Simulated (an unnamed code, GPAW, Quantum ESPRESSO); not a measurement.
# Bands by layer and vacuum level of monolayer H-WTe2, part 4 of 9

Wanted: the bands by layer, the work function or ionisation potential, and valence spectra of monolayer H-WTe2.

unnamed code, Quantum ESPRESSO 7.5 and GPAW 26.7.0; DFT, LDA, plane-wave PAW, default files, scalar-relativistic (the session's first sound run).

So far. Step 4 (Bands by layer): The largest force component on a free atom is 0.124 eV/Å. The relaxation held a dispersion term that this run leaves out, so the two needn't agree; the term doesn't enter the levels.

## 7. Quantum ESPRESSO: self-consistent run

This step: DFT, LDA, plane waves, ultrasoft GBRV pseudopotentials, scalar-relativistic (Quantum ESPRESSO 7.5).

The main run's cell is run in Quantum ESPRESSO, with other potentials, to see which digits hang on the program.

File scf.in:

```
&control
  calculation = 'scf'
  prefix = 'pes'
  outdir = './tmp'
  pseudo_dir = './pp'
  tprnfor = .true.
/
&system
  ibrav = 0
  nat = 3
  ntyp = 2
  ecutwfc = 40.0
  ecutrho = 200.0
  occupations = 'smearing'
  nbnd = 21
  smearing = 'fd'
  degauss = 0.00147
/
&electrons
  conv_thr = 1.8e-08
  mixing_beta = 0.3
  electron_maxstep = 120
  mixing_mode = 'local-TF'
/
ATOMIC_SPECIES
Te 127.6000 te_lda_v1.uspp.F.UPF
W 183.8400 w_lda_v1.2.uspp.F.UPF
CELL_PARAMETERS angstrom
 3.560595159 0.000000000 0.000000000
 -1.780297580 3.083565860 0.000000000
 0.000000000 0.000000000 18.586573576
ATOMIC_POSITIONS crystal
Te 0.333333333 0.666666667 0.594593096
W 0.000000000 -0.000000000 0.500000000
Te 0.333333333 0.666666667 0.405406904
K_POINTS automatic
12 12 1 0 0 0
```

Run with:

```bash
> OMP_NUM_THREADS=1 mpirun -n 4 pw.x -nk 4 -in scf.in > scf.out
```

Log:

```text
Program PWSCF v.7.5 starts

     This program is part of the open-source Quantum ESPRESSO suite
     for quantum simulation of materials; please cite
         "P. Giannozzi et al., J. Phys.:Condens. Matter 21 395502 (2009);
         "P. Giannozzi et al., J. Phys.:Condens. Matter 29 465901 (2017);
         "P. Giannozzi et al., J. Chem. Phys. 152 154105 (2020);
          URL
     in publications or presentations arising from this work. More details at

     Parallel version (MPI & OpenMP), running on       4 processor cores
     Number of MPI processes:                 4
     Threads/MPI process:                     1

     MPI processes distributed on     1 nodes
     256450 MiB available memory on the printing compute node when the environment starts

     Current dimensions of program PWSCF are:
     Max number of different atomic species (ntypx) = 10
     Max number of k-points (npk) =  40000
     Max angular momentum in pseudopotentials (lmaxx) =  4
     Message from routine setup:
     using ibrav=0 with symmetry is DISCOURAGED, use correct ibrav instead

     K-points division:     npool     =       4
     Subspace diagonalization in iterative solution of the eigenvalue problem:
     a serial algorithm will be used

     G-vector sticks info
     --------------------
     sticks:   dense  smooth     PW     G-vecs:    dense   smooth      PW
     Sum         637     499    151                65763    47187    7847

     Using Slab Decomposition

     bravais-lattice index     =            0
     lattice parameter (alat)  =       6.7285  a.u.
     unit-cell volume          =    1377.1199 (a.u.)^3
     number of atoms/cell      =            3
     number of atomic types    =            2
     number of electrons       =        26.00
     number of Kohn-Sham states=           21
     kinetic-energy cutoff     =      40.0000  Ry
     charge density cutoff     =     200.0000  Ry
     scf convergence threshold =      1.8E-08
     mixing beta               =       0.3000
     number of iterations used =            8  local-TF  mixing
     Exchange-correlation= SLA  PZ   NOGX NOGC
                           (   1   1   0   0   0   0   0)

     celldm(1)=   6.728550  celldm(2)=   0.000000  celldm(3)=   0.000000
     celldm(4)=   0.000000  celldm(5)=   0.000000  celldm(6)=   0.000000

     crystal axes: (cart. coord. in units of alat)
               a(1) = (   1.000000   0.000000   0.000000 )
               a(2) = (  -0.500000   0.866025   0.000000 )
               a(3) = (   0.000000   0.000000   5.220075 )

     reciprocal axes: (cart. coord. in units 2 pi/alat)
               b(1) = (  1.000000  0.577350 -0.000000 )
               b(2) = (  0.000000  1.154701  0.000000 )
               b(3) = (  0.000000 -0.000000  0.191568 )

     PseudoPot. # 1 for Te read from file:
     ./pp/te_lda_v1.uspp.F.UPF
     Pseudo is Ultrasoft + core correction, Zval =  6.0
     Generated by new atomic code, or converted to UPF format
     Using radial grid of  891 points,  5 beta functions with:
                l(1) =   0
                l(2) =   0
                l(3) =   1
                l(4) =   1
                l(5) =   2
     Q(r) pseudized with  6 coefficients,  rinner =    1.800   1.800   1.800
                                                       1.800   1.800

     PseudoPot. # 2 for W  read from file:
     ./pp/w_lda_v1.2.uspp.F.UPF
     Pseudo is Ultrasoft + core correction, Zval = 14.0
     Generated by new atomic code, or converted to UPF format
     Using radial grid of  923 points,  8 beta functions with:
                l(1) =   0
                l(2) =   0
                l(3) =   0
                l(4) =   1
                l(5) =   1
                l(6) =   2
                l(7) =   2
                l(8) =   3
     Q(r) pseudized with  6 coefficients,  rinner =    1.350   1.350   1.350
                                                       1.350   1.350   1.350
                                                       1.350

     atomic species   valence    mass     pseudopotential
     Te                6.00   127.60000     Te( 1.00)
     W                14.00   183.84000     W ( 1.00)

     12 Sym. Ops. (no inversion) found

   Cartesian axes

     site n.     atom                  positions (alat units)
         1        Te     tau(   1) = (  -0.0000000   0.5773503   3.1038205  )
         2        W      tau(   2) = (   0.0000000   0.0000000   2.6100375  )
         3        Te     tau(   3) = (  -0.0000000   0.5773503   2.1162544  )

     number of k points=    19  Fermi-Dirac smearing, width (Ry)=  0.0015
                       cart. coord. in units 2pi/alat
        k(    1) = (   0.0000000   0.0000000   0.0000000), wk =   0.0138889
        k(    2) = (   0.0000000   0.0962250   0.0000000), wk =   0.0833333
        k(    3) = (   0.0000000   0.1924501   0.0000000), wk =   0.0833333
        k(    4) = (   0.0000000   0.2886751   0.0000000), wk =   0.0833333
        k(    5) = (   0.0000000   0.3849002   0.0000000), wk =   0.0833333
        k(    6) = (   0.0000000   0.4811252   0.0000000), wk =   0.0833333
        k(    7) = (   0.0000000  -0.5773503   0.0000000), wk =   0.0416667
        k(    8) = (   0.0833333   0.1443376   0.0000000), wk =   0.0833333
        k(    9) = (   0.0833333   0.2405626   0.0000000), wk =   0.1666667
        k(   10) = (   0.0833333   0.3367877   0.0000000), wk =   0.1666667
        k(   11) = (   0.0833333   0.4330127   0.0000000), wk =   0.1666667
        k(   12) = (   0.0833333   0.5292377   0.0000000), wk =   0.1666667
        k(   13) = (   0.1666667   0.2886751   0.0000000), wk =   0.0833333
        k(   14) = (   0.1666667   0.3849002   0.0000000), wk =   0.1666667
        k(   15) = (   0.1666667   0.4811252   0.0000000), wk =   0.1666667
        k(   16) = (   0.1666667   0.5773503   0.0000000), wk =   0.0833333
        k(   17) = (   0.2500000   0.4330127   0.0000000), wk =   0.0833333
        k(   18) = (   0.2500000   0.5292377   0.0000000), wk =   0.1666667
        k(   19) = (   0.3333333   0.5773503   0.0000000), wk =   0.0277778

     Dense  grid:    65763 G-vectors     FFT dimensions: (  32,  32, 160)

     Smooth grid:    47187 G-vectors     FFT dimensions: (  27,  27, 144)

     Initial potential from superposition of free atoms

     starting charge      25.8994, renormalised to      26.0000

     negative rho (up, down):  6.358E-02 0.000E+00
     Starting wfcs are   21 randomized atomic wfcs

[...]
Davidson diagonalization with overlap
     ethr =  1.48E-06,  avg # of iterations =  5.3

     negative rho (up, down):  6.573E-02 0.000E+00

     total energy              =    -212.30897188 Ry
     estimated scf accuracy    <       0.00020214 Ry

     iteration #  9     ecut=    40.00 Ry     beta= 0.30
     Davidson diagonalization with overlap
     ethr =  7.77E-07,  avg # of iterations =  1.7

     negative rho (up, down):  6.686E-02 0.000E+00

     total energy              =    -212.30906191 Ry
     estimated scf accuracy    <       0.00009505 Ry

     iteration # 10     ecut=    40.00 Ry     beta= 0.30
     Davidson diagonalization with overlap
     ethr =  3.66E-07,  avg # of iterations =  4.9

     negative rho (up, down):  6.661E-02 0.000E+00

     total energy              =    -212.30907145 Ry
     estimated scf accuracy    <       0.00000632 Ry

     iteration # 11     ecut=    40.00 Ry     beta= 0.30
     Davidson diagonalization with overlap
     ethr =  2.43E-08,  avg # of iterations =  2.2

     negative rho (up, down):  6.650E-02 0.000E+00

     total energy              =    -212.30907660 Ry
     estimated scf accuracy    <       0.00000161 Ry

     iteration # 12     ecut=    40.00 Ry     beta= 0.30
     Davidson diagonalization with overlap
     ethr =  6.20E-09,  avg # of iterations =  2.3

     negative rho (up, down):  6.651E-02 0.000E+00

     total energy              =    -212.30907681 Ry
     estimated scf accuracy    <       0.00000006 Ry

     iteration # 13     ecut=    40.00 Ry     beta= 0.30
     Davidson diagonalization with overlap
     ethr =  2.39E-10,  avg # of iterations =  3.9

     negative rho (up, down):  6.650E-02 0.000E+00

     total energy              =    -212.30907683 Ry
     estimated scf accuracy    <       0.00000004 Ry

     iteration # 14     ecut=    40.00 Ry     beta= 0.30
     Davidson diagonalization with overlap
     ethr =  1.43E-10,  avg # of iterations =  2.1

     negative rho (up, down):  6.650E-02 0.000E+00

     End of self-consistent calculation

          k = 0.0000 0.0000 0.0000 (  5891 PWs)   bands (ev):

   -73.4108 -37.6064 -37.5776 -37.5776 -12.6736 -11.3543  -5.1003  -1.5305
    -1.5305  -1.2778  -0.5420  -0.5420   0.1570   3.5761   3.5761   3.8996
     3.8996   4.5663   5.1337   5.4870   6.2919

          k = 0.0000 0.0962 0.0000 (  5893 PWs)   bands (ev):

   -73.4106 -37.6052 -37.5843 -37.5791 -12.5738 -11.2932  -4.9866  -1.7973
    -1.5080  -1.4472  -0.6901  -0.4482   0.1343   3.2371   3.3265   3.6966
     3.7133   4.8152   5.2520   5.7339   6.6193

          k = 0.0000 0.1925 0.0000 (  5874 PWs)   bands (ev):

   -73.4100 -37.6023 -37.6015 -37.5832 -12.2842 -11.1166  -4.6653  -2.4757
    -1.9970  -1.2118  -1.0436  -0.4813  -0.0023   2.5703   2.8520   3.2402
     4.0172   5.1428   5.5858   6.0900   7.2828

          k = 0.0000 0.2887 0.0000 (  5862 PWs)   bands (ev):

   -73.4092 -37.6270 -37.5963 -37.5891 -11.8378 -10.8482  -4.2391  -3.3167
    -2.6569  -1.4456  -0.8718  -0.7443  -0.3297   2.2011   2.7662   2.9623
     4.3074   5.5228   6.0872   6.3663   6.9561

          k = 0.0000 0.3849 0.0000 (  5880 PWs)   bands (ev):

   -73.4084 -37.6520 -37.5952 -37.5913 -11.3041 -10.5374  -4.4732  -3.5138
    -3.3977  -1.7872  -0.9831  -0.6128  -0.5118   2.2074   2.4132   3.3926
     4.4950   5.2103   6.2172   6.4582   7.2163

          k = 0.0000 0.4811 0.0000 (  5900 PWs)   bands (ev):

   -73.4078 -37.6702 -37.5998 -37.5876 -10.8214 -10.2715  -5.1843  -3.9925
    -3.2415  -2.0103  -1.1051  -0.5649  -0.2417   2.2290   2.3624   3.8206
     4.0273   4.5843   6.2678   6.6527   7.4834

          k = 0.0000-0.5774 0.0000 (  5910 PWs)   bands (ev):

   -73.4076 -37.6770 -37.6013 -37.5864 -10.6130 -10.1632  -5.4865  -4.2217
    -3.1598  -2.0874  -1.1394  -0.4237  -0.1439   2.1808   2.4947   3.4179
     3.9913   4.6088   6.2167   6.9516   7.4591

          k = 0.0833 0.1443 0.0000 (  5867 PWs)   bands (ev):

   -73.4102 -37.6025 -37.5961 -37.5823 -12.3789 -11.1742  -4.7679  -2.2552
    -1.8175  -1.3042  -1.0542  -0.3420   0.0579   2.7820   2.8664   3.2878
     3.9433   5.0680   5.4817   6.0242   7.2326

          k = 0.0833 0.2406 0.0000 (  5872 PWs)   bands (ev):

[...]
4.2259   5.4563   5.9169   6.4167   7.4182

          k = 0.0833 0.3368 0.0000 (  5889 PWs)   bands (ev):

[...]
4.4022   5.8749   6.3173   6.4655   7.0344

          k = 0.0833 0.4330 0.0000 (  5886 PWs)   bands (ev):

[...]
4.4159   4.8740   6.5672   6.7848   7.6368

          k = 0.0833 0.5292 0.0000 (  5893 PWs)   bands (ev):

[...]
3.8678   4.2580   6.9296   7.1133   7.6605

          k = 0.1667 0.2887 0.0000 (  5883 PWs)   bands (ev):

[...]
4.3846   5.9457   6.4283   6.8945   7.0119

          k = 0.1667 0.3849 0.0000 (  5877 PWs)   bands (ev):

[...]
4.4597   5.8645   6.5887   6.9732   7.5881

          k = 0.1667 0.4811 0.0000 (  5884 PWs)   bands (ev):

[...]
4.5097   4.7504   7.1833   7.3135   7.6003

          k = 0.1667 0.5774 0.0000 (  5886 PWs)   bands (ev):

   -73.4074 -37.6691 -37.6162 -37.5850 -10.4724 -10.0683  -5.1579  -4.2256
    -3.0830  -2.4310  -1.9951  -1.1361   0.1741   1.9898   2.7810   3.2648
     4.1583   4.5310   7.2733   7.4656   7.8806

          k = 0.2500 0.4330 0.0000 (  5885 PWs)   bands (ev):

   -73.4076 -37.6586 -37.6193 -37.5864 -10.6711 -10.1684  -4.6550  -3.9184
    -3.0785  -2.5826  -2.4887  -0.9494   0.0755   2.1151   2.4167   2.8760
     4.6547   5.3852   6.6856   7.3960   7.4149

          k = 0.2500 0.5292 0.0000 (  5896 PWs)   bands (ev):

   -73.4073 -37.6602 -37.6292 -37.5845 -10.3906 -10.0112  -4.7878  -4.2311
    -3.2106  -2.6731  -2.5947  -1.1663   0.2957   1.7449   2.8400   3.0171
     4.7694   4.8853   6.1528   7.5891   8.2332

          k = 0.3333 0.5774 0.0000 (  5907 PWs)   bands (ev):

   -73.4072 -37.6534 -37.6402 -37.5839 -10.2890  -9.9505  -4.5667  -4.3175
    -3.6228  -2.7279  -2.6307  -1.2475   0.5015   1.4408   2.7122   3.3918
     4.9294   5.0943   5.4300   7.6934   8.8589

     the Fermi energy is     0.9857 ev

!    total energy              =    -212.30907684 Ry
     estimated scf accuracy    <          6.7E-09 Ry
     smearing contrib. (-TS)   =      -0.00000000 Ry
     internal energy E=F+TS    =    -212.30907684 Ry

     The total energy is F=E-TS. E is the sum of the following terms:
     one-electron contribution =    -762.69081128 Ry
     hartree contribution      =     381.97740213 Ry
     xc contribution           =     -69.96477463 Ry
     ewald contribution        =     238.36910694 Ry

     convergence has been achieved in  14 iterations

     negative rho (up, down):  6.650E-02 0.000E+00

     Forces acting on atoms (cartesian axes, Ry/au):

     atom    1 type  1   force =    -0.00000000   -0.00000000    0.01192374
     atom    2 type  2   force =     0.00000000    0.00000000    0.00000000
     atom    3 type  1   force =     0.00000000   -0.00000000   -0.01192374

     Total force =     0.016863     Total SCF correction =     0.000048

     XML data file, charge density, pseudopotentials, collected wavefunctions

     Called by init_run:

     Called by electrons:

     Called by c_bands:

     Called by *egterg:

     Called by h_psi:

     General routines

     Parallel routines

=------------------------------------------------------------------------------=
   JOB DONE.
=------------------------------------------------------------------------------=
```

Hardware: 4 MPI ranks of Intel Xeon Platinum 8488C (Sapphire Rapids), shared host.

This step gave:

| Property | Result |
| --- | --- |
| free energy | -2888.6121 eV |
| Fermi energy | 0.9857 eV |
| gap on the k-mesh | 0.9394 eV |

## 8. Quantum ESPRESSO: planar potential

pp.x writes the bare plus Hartree potential and average.x takes its planar mean, whose flat part in the vacuum is the vacuum level.

File pp.in:

```
&inputpp
  prefix = 'pes'
  outdir = './tmp'
  filplot = 'v.dat'
  plot_num = 11
/
```

File average.in:

```
1
v.dat
1.0
400
3
3.779
```

Run with:

```bash
> OMP_NUM_THREADS=1 pp.x -in pp.in > pp.out
> OMP_NUM_THREADS=1 average.x < average.in > average.out
```

Log:

```text
[banner, memory and clock lines left out]
Program POST-PROC v.7.5 starts

          URL

     ./tmp/pes.save/

     IMPORTANT: XC functional enforced from input :
     Exchange-correlation= PZ
                           (   1   1   0   0   0   0   0)
     Any further DFT definition will be discarded
     Please, verify this is what you really want

     G-vector sticks info

     negative rho (up, down):  6.650E-02 0.000E+00

     Calling punch_plot, plot_num =  11
     Writing data to file  v.dat
     Message from routine chdens:
     namelist plot not found or invalid, exiting
```

Numbers from this step:

```
ionisation potential, upper face                                    : 5.045 eV
upper vacuum level less the lowest empty level (Kohn–Sham affinity) : 4.106 eV
ionisation potential, lower face                                    : 5.045 eV
```

From the valence-band maximum. Table of planar mean, electrostatic potential by z:

```tsv
z (Å)	planar mean, electrostatic potential (eV)
0.0	5.04
0.5	5.04
1.0	5.04
1.5	5.04
2.0	5.04
2.5	5.04
3.0	5.04
3.5	5.04
4.0	5.04
4.5	5.03
5.0	4.99
5.5	4.82
6.0	4.14
6.5	1.52
7.0	9.18
7.5	21.4
8.0	10.6
8.5	-4.47
9.0	-8.03
9.5	-8.45
10.0	-5.19
10.5	7.12
11.0	21.3
11.5	12.2
12.0	1.12
12.5	3.89
13.0	4.76
13.5	4.97
14.0	5.03
14.5	5.04
15.0	5.04
15.5	5.04
16.0	5.04
16.5	5.04
17.0	5.04
17.5	5.04
18.0	5.04
18.5	5.04
```

(Continued in part 5 of 9.)

[Logs are printed without paths, hosts, clocks, repeated set-up lines and the standing remarks that a program may print on its own settings, such as how far it seeks lower states.]

[Hosts, paths, dates, database ids (printed as entryN), source tags and the programs' standing remarks are cut or masked in the printed files.]

[Maps of the electrostatic potential energy from the unnamed code leave out the sawtooth potential of an applied field or a dipole correction, so their vacuum need not be flat; work functions include it.]
